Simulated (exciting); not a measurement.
# Core excitons at the S K edge of K2S, part 3 of 3

Wanted: the near-edge spectrum and the bound core excitons at the S K edge of K2S.

exciting sodium; X-ray absorption, core-level Bethe-Salpeter equation, exchange and statically screened direct term, Tamm-Dancoff, all-electron LAPW+lo PBEsol.

So far. Step 5 (Independent particles): Maxima (height): 3.6 eV (0.47), 7.6 eV (0.99), 9.7 eV (0.44), 12.0 eV (0.47) and 19.1 eV (0.59); 2 lower ones aren't listed. The spectrum differs from the singlet run by 69 % r.m.s. Moving the earlier curve by +3.1 eV leaves 40 %. The highest maximum lies at 7.6 eV (0.99), against 0.1 eV (1.00). Step 6 (Exchange alone): Maxima (height): 3.6 eV (0.47), 7.6 eV (0.99), 9.7 eV (0.44), 12.0 eV (0.47) and 19.1 eV (0.59); 2 lower ones aren't listed.

## Step 8: Shipped basis

Changed against the first singlet run: added local orbitals (Ha) from 0.9 to none.

Input file input.xml:

```
<input>
  <title>K2S</title>
  <structure speciespath="." autormt="false" epslat="1.0e-5">
    <crystal>
      <basevect>0.0000000000 6.9834828923 6.9834828923</basevect>
      <basevect>6.9834828923 0.0000000000 6.9834828923</basevect>
      <basevect>6.9834828923 6.9834828923 0.0000000000</basevect>
    </crystal>
    <species speciesfile="K.xml" rmt="2.464">
      <atom coord="0.7500000000 0.7500000000 0.7500000000"/>
      <atom coord="0.2500000000 0.2500000000 0.2500000000"/>
    </species>
    <species speciesfile="S.xml" rmt="2.300">
      <atom coord="0.0000000000 0.0000000000 0.0000000000"/>
    </species>
  </structure>
  <groundstate do="skip" xctype="GGA_PBE_SOL" ngridk="3 3 3" rgkmax="7" gmaxvr="14" nempty="8" swidth="0.001" maxscl="100" epsengy="1e-5"/>
  <xs xstype="BSE" ngridk="3 3 3" ngridq="3 3 3" vkloff="0.097 0.273 0.493" rgkmax="7" nempty="49" gqmax="3" lmaxapwwf="5" lmaxemat="2" broad="0.01654" tevout="true">
    <energywindow intv="87.569 89.186" points="439"/>
    <screening screentype="full" nempty="75"/>
    <BSE xas="true" xasspecies="2" xasatom="1" xasedge="K" bsetype="singlet" nstlxas="1 45"/>
    <qpointset>
      <qpoint>0 0 0</qpoint>
    </qpointset>
    <plan>
      <doonly task="xsgeneigvec"/>
      <doonly task="writepmatxs"/>
      <doonly task="scrgeneigvec"/>
      <doonly task="scrwritepmat"/>
      <doonly task="screen"/>
      <doonly task="scrcoulint"/>
      <doonly task="exccoulint"/>
    </plan>
  </xs>
</input>
```

Input file input.xml for the last start (plan only):

```
  <plan>
    <doonly task="bse"/>
  </plan>
```

Started as:

```
$ OMP_NUM_THREADS=1 mpirun -n 4 exciting
$ OMP_NUM_THREADS=4 exciting
```

Numbers of over 12 decimals in the logs are rounded to 6 here.

What it wrote:

```text
| EXCITING SODIUM started for task xsgeneigvec ( 301)                          =
One-shot GS runs for BSE calculations
One-shot GS runs for k+qmt/2 grids
Info(xsgeneigvec): Generating eigenvectors for Q-point      1
Info(xsgeneigvec): Generation of eigenvectors finished
| EXCITING SODIUM started for task writepmatxs ( 320)                          =
Info(writepmatxs): Momentum matrix elements finished
| EXCITING SODIUM started for task scrgeneigvec ( 401)                         =
One-shot GS runs for BSE calculations
One-shot GS runs for k+qmt/2 grids
[...]
Info(setup_bse_block): Setting up RR part of hamiltonian
Info(setup_bse_block): Singlet spin state
Info(bse): Diagonalizing RR Hamiltonian (TDA)
Info(bse): Invoking Lapack routine ZHEEVR
      2430 eigen solutions found in the interval:
         i1=       1 i2=    2430
Info(bse): Writing excition energies and oscillator strengths to text file.
Info(makespectrum_dist): Making spectrum using formula for coupling with time reversed AR basis.
Info(makespectrum_dist): Using formalism for vanishing momentum transfer.
Info(writederived): Writing quantities derived from the macroscopic dielectric function.
Info(bselauncher): Spectrum finished for iqmt=  1
Info(bselauncher): All done for BSE type singlet
```

The job ended after 9.8 min (4 MPI ranks of Arm Neoverse V2, shared host).

The spectrum differs from the singlet run by 9 % r.m.s. The first bright state moves from -0.17 to -0.08 eV. The lowest bare transition of this run lies at 0.53 eV, against 0.44. The linearised basis grows poor far above its energy parameter.

| E (eV) | first run | this run |
| --- | --- | --- |
| -4.0 | 0.03 | 0.02 |
| -3.0 | 0.04 | 0.04 |
| -2.0 | 0.07 | 0.07 |
| -1.0 | 0.20 | 0.17 |
| 0.0 | 0.95 | 0.86 |
| 1.0 | 0.55 | 0.56 |
| 2.0 | 0.94 | 0.89 |
| 3.0 | 0.65 | 0.64 |
| 4.0 | 0.73 | 0.68 |
| 5.0 | 0.89 | 0.85 |
| 6.0 | 0.62 | 0.65 |
| 7.0 | 0.29 | 0.29 |
| 8.0 | 0.28 | 0.26 |
| 9.0 | 0.28 | 0.27 |
| 10.0 | 0.26 | 0.23 |
| 11.0 | 0.31 | 0.30 |
| 12.0 | 0.22 | 0.19 |
| 13.0 | 0.22 | 0.19 |
| 14.0 | 0.24 | 0.21 |
| 15.0 | 0.27 | 0.22 |
| 16.0 | 0.39 | 0.31 |
| 17.0 | 0.37 | 0.30 |
| 18.0 | 0.42 | 0.36 |
| 19.0 | 0.25 | 0.26 |
| 20.0 | 0.21 | 0.18 |
| 21.0 | 0.23 | 0.20 |
| 22.0 | 0.25 | 0.21 |

## Step 9: The levels of theory side by side

| level | curve passes 0.15 (eV) | highest maximum (eV) | its height |
| --- | --- | --- | --- |
| IP | 0.9 | 7.6 | 0.99 |
| RPA | 0.9 | 7.6 | 0.99 |
| singlet | -1.2 | 0.1 | 1.00 |

| E (eV) | IP | RPA | singlet |
| --- | --- | --- | --- |
| -4.0 | 0.01 | 0.01 | 0.03 |
| -3.0 | 0.01 | 0.01 | 0.04 |
| -2.0 | 0.02 | 0.02 | 0.07 |
| -1.0 | 0.03 | 0.03 | 0.20 |
| 0.0 | 0.05 | 0.05 | 0.95 |
| 1.0 | 0.18 | 0.18 | 0.55 |
| 2.0 | 0.27 | 0.27 | 0.94 |
| 3.0 | 0.32 | 0.32 | 0.65 |
| 4.0 | 0.43 | 0.43 | 0.73 |
| 5.0 | 0.45 | 0.45 | 0.89 |
| 6.0 | 0.51 | 0.51 | 0.62 |
| 7.0 | 0.78 | 0.78 | 0.29 |
| 8.0 | 0.81 | 0.81 | 0.28 |
| 9.0 | 0.38 | 0.38 | 0.28 |
| 10.0 | 0.41 | 0.41 | 0.26 |
| 11.0 | 0.30 | 0.30 | 0.31 |
| 12.0 | 0.46 | 0.46 | 0.22 |
| 13.0 | 0.26 | 0.26 | 0.22 |
| 14.0 | 0.25 | 0.25 | 0.24 |
| 15.0 | 0.26 | 0.26 | 0.27 |
| 16.0 | 0.25 | 0.25 | 0.39 |
| 17.0 | 0.36 | 0.36 | 0.37 |
| 18.0 | 0.40 | 0.40 | 0.42 |
| 19.0 | 0.59 | 0.59 | 0.25 |
| 20.0 | 0.49 | 0.49 | 0.21 |
| 21.0 | 0.36 | 0.36 | 0.23 |
| 22.0 | 0.38 | 0.38 | 0.25 |

## Step 10: Outcome

- absorber and edge: S K, atom 3
- surroundings: 8 K at 3.20 Å (cubic, site symmetry m-3m)
- first bright state: -0.17 eV from the Kohn–Sham onset, on this mesh
- highest maximum: 0.1 eV
- cost of the BSE run: 10 min on 4 MPI ranks of Arm Neoverse V2, shared host; the last task ran on as many threads

In words: Is a core exciton bound? Undecided on this mesh: the first bright state (over 5 % of the brightest) lies at -0.17 eV from the Kohn–Sham onset and at -0.61 eV from the lowest bare transition of its own mesh; weaker or dark states reach down to -0.71 eV. Changing the added local orbitals (Ha) from 0.9 to none alters the spectrum by 9 % r.m.s. Exchange alone changes the independent-particle spectrum by 0.1 % r.m.s. With 27 k points the binding energies are rough, and fine structure above the first lines is partly noise of the mesh. Exchange and the short-range direct term aren't converged in the kernel cutoff. The zero comes from the unshifted 3×3×3 ground-state mesh; it is exact only where the band minimum lies on that mesh. The Kohn–Sham onset, 2395 eV, is no photon energy (tabulated edge of the element: 2472 eV): the scale needs a rigid shift. No quasiparticle correction widens the gap or stretches the bands. Vibrations and energy-dependent lifetimes are left out. The structure is a published determination, not relaxed.

[Banner, clock and machine lines of the logs are left out without a mark of their own.]

[Logs are printed without paths, hosts, clocks, repeated set-up lines and the standing remarks that a program may print on its own settings, such as how far it seeks lower states.]

[Hosts, paths, dates, database ids (printed as entryN), source tags and the programs' standing remarks are cut or masked in the printed files.]
